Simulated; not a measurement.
# Ge_Si in SiO2 (P3_121), charge 0, part 2 of 2

Aim: the structure, spin and electronic states of Ge_Si in SiO2 (P3_121) with charge 0. The model is a cell of 72 host atoms with 1 Si taken out and 1 Ge put in.

Plane-wave PAW DFT, r2SCAN; relaxation and single points of a defect supercell.

So far: Starting point; Relaxing the atoms, r2SCAN.

## 3. Single point

Level of this step: plane-wave PAW DFT, r2SCAN; single point of a neutral defect supercell on the structure relaxed with r2SCAN; PAW set soft_1.

Defect states can disperse in a cell of this size, so the energy is taken again at a 2×2×2 shifted mesh, on the relaxed structure. This run also reports how far each state near the gap is spread.

The sampling is now a 2×2×2 shifted mesh.

The input, q0.point/input.yaml:

```yaml
crystal:
  checkpoint: "../q0.relax.run"
  host: checkpoint
basis:
  ecutwfc: 500
  xc_grid: 2
hamiltonian:
  xc: r2scan
  pseudopotentials: { kind: paw, paw: { folder: soft_1 } }
kpoints:
  mp_grid: { grid: [2, 2, 2], shift: [0.5, 0.5, 0.5] }
scf:
  occupations: { method: fermi_dirac, width: 0.01 }
  max_iter: 100
output:
  forces: true
  eigenvalues: true
  charged_corrections:
    epsilon: [2.49, 2.49, 2.52]
    static_epsilon: [4.64, 4.64, 4.86]
    defect_position: [0.265514, 0.265514, 0.5]
  eigenstates: { localisation: true }
  populations: true
  band_densities: [{ bands: [v1, v1] }, { bands: [c1, c1] }]
  write_density: true
  write_potential: true
  volumetric_format: npy
checkpoint:
  read: "../q0.relax.run"
  write: "../q0.point.run"
  compress: false
  write_wavefunctions: false
  write_every: 100000
```

The run is started by

```console
> dft run input.yaml --threads 8 --pin off --max-ram 22609MiB --backend cpu --events-out ev --progress --plain --runs-dir out
```

Numbers of over 12 decimals in the logs are rounded to 6 here.

Output:

```text
[...]
crystal.checkpoint: the structure is that of <dir>, a `relax` run, at its step 5: its result, under r2scan at a charge of 0 e; 72 atoms read, 0 with a starting moment; crystal.structure_sha256 for this input is
[...]
Crystal: 72 atoms, lattice volume = 908.797 Å³
Basis set: ecut = 500 eV, 23025 PW (Γ), exchange–correlation on 144×144×160 points (8 copies of the dense FFT grid, shifted against one another)
Bands: 269, of which v1, the nominal top of the filled ones, is band 197 counted from 1 (196 counted from 0)
Symmetry: 1 space group operations
[...]
k-points: 4 of 8 (time reversal used)
[...]
Stability of the state it starts from, as read at its close in the unpolarized treatment: not read negative (Ritz values of 1 − χ₀K, real part plus size of imaginary part, from 0.95 to 1.4, by its mixing steps under no symmetry)
[...]
SCF iter   4: F=-46382.346498 eV  HF=-46382.346498 eV  |F-HF|=9.11e-9  |Δ(HF+E_count)|=   7.01e-8  Δρ=1.80e-6  dr2=2.78e-8  dr2_τ=1.20e-9  ethr=2.54e-11  ⟨swp⟩=13.5  Hψ=8710  notcnv=0
SCF 1 converged in 4 iterations: F = -46382.346498 eV  dr2 = 2.78e-8
[...]
SCF converged after 4 iterations
Free energy (F): -46382.346498 eV
[...]
Internal energy: -46382.346498 eV  (E = F + TS)
E sigma→0 (E₀):  -46382.346498 eV
Fermi energy:    5.419666 eV
[...]
--- Forces (eV/Å), atoms counted from 1 ---
  atom   1  Si    -0.00206731    -0.00517893     0.01098765
  atom   2  Si    -0.00274223     0.00182243     0.00096659
  [... 1 atom left out ...]
  atom   4  O      0.00192134    -0.00266731     0.00760593
  [... 4 atoms left out ...]
  atom   9  O      0.00389068    -0.00515960    -0.00418765
  atom  10  Ge     0.00080000     0.00266076    -0.00363657
  [... 1 atom left out ...]
  atom  12  Si     0.00903028     0.00345355    -0.00728491
  [... 1 atom left out ...]
  atom  14  O     -0.00464203     0.00155309     0.00316222
  [... 1 atom left out ...]
  atom  16  O     -0.00656341     0.00355287    -0.00316380
  [... 13 atoms left out ...]
  atom  30  Si     0.00835991    -0.01008346     0.00255903
  [... 7 atoms left out ...]
  atom  38  Si    -0.00984529    -0.00524497    -0.00570290
  [... 6 atoms left out ...]
  atom  45  O     -0.00000172    -0.00102345     0.00169089
  [... 27 atoms left out ...]
  max |Σ_I F_I| component: 7.63e-4 eV/Å
--- Band table (eV) ---
[...]
[... further k-points left out ...]
--- Löwdin populations: 72 sites ---
  site symbol       q [e]
     0     Si      2.1983
     1     Si      2.2079
  [... 1 atom left out ...]
     3      O      6.7570
  [... 4 atoms left out ...]
     8      O      6.7563
     9     Ge     12.3492
  [... 1 atom left out ...]
    11     Si      2.2079
  [... 1 atom left out ...]
    13      O      6.7564
  [... 1 atom left out ...]
    15      O      6.7571
  [... 13 atoms left out ...]
    29     Si      2.2078
  [... 7 atoms left out ...]
    37     Si      2.2078
  [... 6 atoms left out ...]
    44      O      6.7919
  [... 27 atoms left out ...]
  spilling = 0.013170 (of n_electrons = 394.000000)
--- Band densities, each state counted as filled ---
  window                                       electrons  max residual (eV)  cut levels
  bands: [v1, v1]                               2.000000             3.3e-9           0
  bands: [c1, c1]                               2.000000             9.8e-5           0
```

Wall time 62 s (8 threads of Arm Neoverse V2, shared host); peak memory 5.6 GiB; 8 min of CPU time.

Reading the cycles: dr2 is the Hartree energy of the density residual (eV), the measure of convergence; HF is the Harris–Foulkes estimate of the energy, which meets the free energy F at convergence.

Under r2SCAN at a 2×2×2 shifted mesh the largest force component on this structure is 0.01 eV/Å.

From eigenstates.tsv, first k-point; energies on the run's zero. The participation number counts the atoms that a state is spread over, of 72; bands count from 0.

| spin | band | energy (eV) | occupation | participation | largest share on | share |
| --- | --- | --- | --- | --- | --- | --- |
| both | 191 | 1.943 | 2.00 | 40.1 | O34 | 0.04 |
| both | 192 | 1.967 | 2.00 | 38.8 | O61 | 0.05 |
| both | 193 | 2.001 | 2.00 | 34.2 | O5 | 0.06 |
| both | 194 | 2.015 | 2.00 | 34.6 | O68 | 0.06 |
| both | 195 | 2.041 | 2.00 | 41.9 | O34 | 0.04 |
| both | 196 | 2.053 | 2.00 | 40.5 | O63 | 0.04 |
| both | 197 | 9.005 | 0.00 | 12.2 | Ge10 | 0.21 |
| both | 198 | 9.793 | 0.00 | 54.0 | Ge10 | 0.05 |
| both | 199 | 10.253 | 0.00 | 56.5 | O40 | 0.03 |
| both | 200 | 10.376 | 0.00 | 50.9 | O13 | 0.04 |
| both | 201 | 10.705 | 0.00 | 52.5 | O67 | 0.04 |

Under r2SCAN at the first k-point of a 2×2×2 shifted mesh, the highest filled state is spread over 40 of 72 atoms, and the lowest empty one, 6.95 eV above it, is spread over 12 of 72 atoms.

Valence electrons by atom (Löwdin), nearest atoms first, with the excess over far atoms of the same element, which can also hold differences between inequivalent host sites (the log counts sites from 0):

| atom | distance from the centre (Å) | electrons | excess |
| --- | --- | --- | --- |
| Ge10 | 0.05 | 12.349 | - |
| O16 | 1.71 | 6.757 | -0.034 |
| O4 | 1.71 | 6.757 | -0.034 |
| O14 | 1.75 | 6.756 | -0.035 |
| O9 | 1.76 | 6.756 | -0.035 |
| Si2 | 3.08 | 2.208 | 0.009 |
| Si12 | 3.08 | 2.208 | 0.009 |
| Si30 | 3.12 | 2.208 | 0.009 |

Smooth density of the highest filled band in the ac plane at fractional y = 0.266, through the centre, with atoms of Si and O and Ge within 0.45 Å of it.

Values in units of 1e-2 Å⁻³, 13 rows by 16 columns, each cell a mean:
```
0.1 0.1 0.5 0.2 0.0 0.1 2.4 1.8 0.1 0.1 0.2 0.1 0.0 0.3 2.9 2.1
0.0 0.2 0.8 0.3 0.0 0.1 0.2 0.1 0.0 0.1 1.9 1.7 0.1 0.2 1.0 0.2
0.0 0.0 0.0 0.1 0.0 0.0 0.0 0.0 0.1 0.1 0.3 0.3 0.0 0.0 0.0 0.0
0.3 0.2 0.0 0.0 0.0 0.0 0.0 0.1 0.3 0.3 0.0 0.0 0.0 0.0 0.0 0.0
0.1 0.1 0.0 0.0 0.0 0.0 0.0 0.0 0.1 0.1 0.0 0.0 0.1 0.1 0.0 0.0
0.0 0.0 0.0 0.0 0.0 0.0 0.0 0.0 0.0 0.0 0.0 0.0 0.0 0.0 0.0 0.0
0.1 0.0 0.0 0.0 0.1 0.1 0.9 1.4 0.1 0.0 0.0 0.0 0.0 0.1 0.9 1.1
0.0 0.1 0.4 0.2 0.0 0.0 0.7 1.0 0.0 0.0 0.6 0.7 0.1 0.2 1.5 0.7
0.0 0.0 0.1 0.1 0.0 0.0 0.0 0.0 0.0 0.1 0.8 0.9 0.1 0.0 0.1 0.1
0.1 0.1 0.0 0.0 0.0 0.0 0.0 0.0 0.1 0.2 0.0 0.0 0.0 0.0 0.0 0.0
0.3 0.1 0.0 0.0 0.0 0.0 0.0 0.1 0.3 0.3 0.0 0.0 0.0 0.0 0.0 0.1
0.0 0.0 0.0 0.0 0.0 0.0 0.0 0.0 0.0 0.0 0.0 0.0 0.1 0.1 0.0 0.0
0.1 0.0 0.0 0.0 0.0 0.0 0.2 0.2 0.0 0.0 0.0 0.0 0.0 0.0 0.3 0.3
```
Columns run along a (9.8 Å), rows up along c (10.8 Å). Atoms in or near the plane, at fractional coordinates: Si at (0.27, 0.00), Si at (0.00, 0.33), O at (0.45, 0.45), Ge at (0.27, 0.50), Si at (0.00, 0.83), O at (0.43, 0.94), Si at (0.77, 0.00), Si at (0.51, 0.33), O at (0.93, 0.44), Si at (0.77, 0.50), Si at (0.50, 0.83), O at (0.93, 0.94).

Smooth density of the lowest empty band in the ac plane at fractional y = 0.266, through the centre, with atoms of Si and O and Ge within 0.45 Å of it.

Values in units of 1e-2 Å⁻³, 13 rows by 16 columns, each cell a mean:
```
 0.0  0.1  0.1  0.0  0.0  0.0  0.5  0.2  0.0  0.0  0.0  0.0  0.1  0.0  0.4  0.2
 0.1  0.1  0.2  0.1  0.0  0.0  0.1  0.1  0.1  0.0  0.2  0.1  0.0  0.0  0.1  0.1
 0.1  0.1  0.1  0.1  0.2  0.2  0.2  0.1  0.1  0.1  0.1  0.0  0.1  0.1  0.1  0.2
 0.0  0.1  0.2  0.3  0.3  0.3  0.3  0.1  0.0  0.0  0.1  0.1  0.1  0.1  0.1  0.1
 0.1  0.3  0.6  0.6  0.5  0.8  0.6  0.3  0.1  0.1  0.1  0.1  0.1  0.1  0.1  0.1
 0.4  1.1  3.1  6.2  5.4  5.9  1.5  0.3  0.2  0.2  0.2  0.1  0.1  0.1  0.1  0.1
 0.2  0.9  3.3  6.7 -9.3  4.3  6.1  2.2  0.4  0.4  0.1  0.1  0.1  0.1  0.4  0.5
 0.2  0.2  3.0  2.4  4.3  1.7  8.8  2.2  1.9  0.6  0.6  0.2  0.2  0.1  0.7  0.8
 0.3  0.7  0.9  0.8  0.4  0.5  0.3  0.5  0.9  0.3  0.2  0.1  0.1  0.1  0.1  0.1
 0.1  0.6  0.6  0.3  0.3  0.3  0.3  0.2  0.0  0.1  0.1  0.1  0.1  0.1  0.1  0.1
 0.0  0.1  0.2  0.2  0.1  0.1  0.1  0.1  0.0  0.1  0.1  0.1  0.1  0.1  0.1  0.0
 0.1  0.1  0.1  0.1  0.0  0.1  0.1  0.1  0.1  0.1  0.1  0.1  0.0  0.1  0.1  0.1
 0.1  0.1  0.2  0.1  0.1  0.1  0.1  0.0  0.1  0.1  0.1  0.1  0.1  0.1  0.0  0.0
```
Columns run along a (9.8 Å), rows up along c (10.8 Å). Atoms in or near the plane, at fractional coordinates: Si at (0.27, 0.00), Si at (0.00, 0.33), O at (0.45, 0.45), Ge at (0.27, 0.50), Si at (0.00, 0.83), O at (0.43, 0.94), Si at (0.77, 0.00), Si at (0.51, 0.33), O at (0.93, 0.44), Si at (0.77, 0.50), Si at (0.50, 0.83), O at (0.93, 0.94).

Electrostatic potential energy in the ac plane at fractional y = 0.266, through the centre, with atoms of Si and O and Ge within 0.45 Å of it. With pseudopotentials it is smooth inside the atoms' cores, unlike the true potential.

Ten even steps from '0' (-32 eV) to '9' (10 eV), each cell a mean:
```
9999840212201699998402112016
7787434336200377874443362003
1254126888743212551268887432
2116679999984020166799999840
1027999999985010279999999850
3468999999987534689999999875
8889999999999878899999999998
9999999999999999999999999999
9999999999999999999999999999
9999987668899999999887789999
9999863334799999998631147999
9999743443577899998404305779
9999843433410389998512113014
7788764446500167886443363002
1256337888864211462268888532
2026568999985021156689999840
1027899999985110168999999850
3468999999998644689999999875
8889999999999888899999999998
9999999999999999999999999999
9999999999999999999999999999
9999987778999999999877789999
9999862114799999998621147999
9999830431678999998304216789
```
Columns run along a (9.8 Å; values clipped at the 3rd and 97th percentile), rows up along c (10.8 Å). Atoms in or near the plane, at fractional coordinates: Si at (0.27, 0.00), Si at (0.00, 0.33), O at (0.45, 0.45), Ge at (0.27, 0.50), Si at (0.00, 0.83), O at (0.43, 0.94), Si at (0.77, 0.00), Si at (0.51, 0.33), O at (0.93, 0.44), Si at (0.77, 0.50), Si at (0.50, 0.83), O at (0.93, 0.94).

From the caveats of place-levels on the r2SCAN run of this state at a 2×2×2 shifted mesh, each cut to its opening words:

- charge 0: its displacements don't fall off away from the defect: farther atoms stand 0.026 Å off the host's places

## 4. Results

* charge: 0
* total moment: none, the run has no spin polarisation
* energy gained in the first finished relaxation of this state as set up: 4.21 eV, from the randomly displaced start
* largest displacement from the ideal sites: 0.17 Å
* neighbours of Ge10: O 1.73, O 1.73, O 1.73, O 1.73, Si 3.10, Si 3.10, Si 3.11, Si 3.11 Å
* move of Ge10 off its site: 0.04 Å
* highest filled state at the first k-point: spread over 40 of 72 atoms
* lowest empty state at the first k-point: 6.95 eV above it, spread over 12 of 72 atoms

**Reading.** At charge 0 the cell relaxes by 4.21 eV from its start (a figure that depends in part on that start) in its first finished relaxation; after the last one (r2SCAN) atoms stand up to 0.17 Å from the ideal sites; at the first k-point the highest filled state is spread over 40 of 72 atoms and the lowest empty one lies 6.95 eV above it. place-levels (r2SCAN) holds charge 0 at 0 μB, and puts (+1/0) at 0.00 eV (with band filling) and (0/−1) at 6.24 eV above the valence top, with a gap of 6.60 eV. The energy fell by 4.209 eV from the randomly displaced start; against the sites as typed, O9 ends farthest off, by 0.17 Å, once the mean shift is taken out. Keep in mind: r2SCAN makes the gap too small and tends to spread out bound carriers.

[Logs are printed without paths, hosts, clocks, repeated set-up lines and the standing remarks that a program may print on its own settings, such as how far it seeks lower states.]

[Hosts, paths, dates, database ids (printed as entryN), source tags and the programs' standing remarks are cut or masked in the printed files.]

[A defect's name tells the site on which it was built; relaxed atoms can leave that site.]

[For some hosts the program warned that the k-mesh of the response run may be too coarse for force constants and the static dielectric constant; such warnings are not shown here.]
